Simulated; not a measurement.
The system is La2Fe2Se2O3, space group I4/mmm.

```xyz
9
Lattice="-2.0608 2.0608 9.4895 2.0608 -2.0608 9.4895 2.0608 2.0608 -9.4895" Properties=species:S:1:pos:R:3 pbc="T T T"
La    0.0000    0.0000    5.9531
La    0.0000    0.0000   13.0259
Fe    2.0608    0.0000    0.0000
Fe    0.0000    2.0608    0.0000
Se    0.0000    0.0000   17.1219
Se    0.0000    0.0000    1.8571
O     0.0000    0.0000    9.4895
O     2.0608    0.0000    4.7448
O     0.0000    2.0608    4.7447
```

Method: PBE with U = 4.5 eV on Fe d; plane-wave spin-polarised DFT, collinear, PAW, self-consistent single point; PAW set soft_1. Settings: cutoff 420 eV, 8×8×8 k-mesh, Fermi-Dirac occupations, smearing width 0.05 eV, initial order ferro ++, supercell matrix ([1, 0, 0], [0, 1, 0], [0, 0, 1]), start orbitals atoms, PAW set soft 1, starting moments 0 0 4 4 0 0 0 0 0 μB. Functional: PBE with U = 4.5 eV on Fe d. The cell is a computed entry of a database, at its computed volume; whether it is the phase that this substance takes at low temperature was not checked, so the results belong to this structure alone.

Give the site moment at this level of theory.

Opposed moments of equal size cancel, so the cell has no net moment. Symmetry leaves 5 kinds of site among the 9 atoms, and equivalent atoms carry values of equal size. Of the site moment by atom, the largest in size is 3.32 μB, on Fe3.

Site moment by atom:

| atom | site moment (μB) |
| --- | --- |
| La1 | 0.00 |
| La2 | 0.00 |
| Fe3 | 3.32 |
| Fe4 | -3.32 |
| Se5 | 0.00 |
| Se6 | 0.00 |
| O7 | 0.00 |
| O8 | 0.00 |
| O9 | 0.00 |

Cost of the run (SCF, PBE+U, spin-polarised, La2Fe2Se2O3, 9 atoms, k-mesh 8×8×8, cutoff 420 eV): 4 min of wall time on 4 threads of Intel Xeon Platinum 8488C (Sapphire Rapids), shared host.

[Logs and program files are shortened in this print: banners, set-up blocks, solver, clock and traceback lines can be left out without a mark of their own.]

[Logs are printed without paths, hosts, clocks, repeated set-up lines and the standing remarks that a program may print on its own settings, such as how far it seeks lower states.]

[Hosts, paths, dates, database ids (printed as entryN), source tags and the programs' standing remarks are cut or masked in the printed files.]

[Where a cell is said to come from a database of computed structures, the database is the Materials Project.]
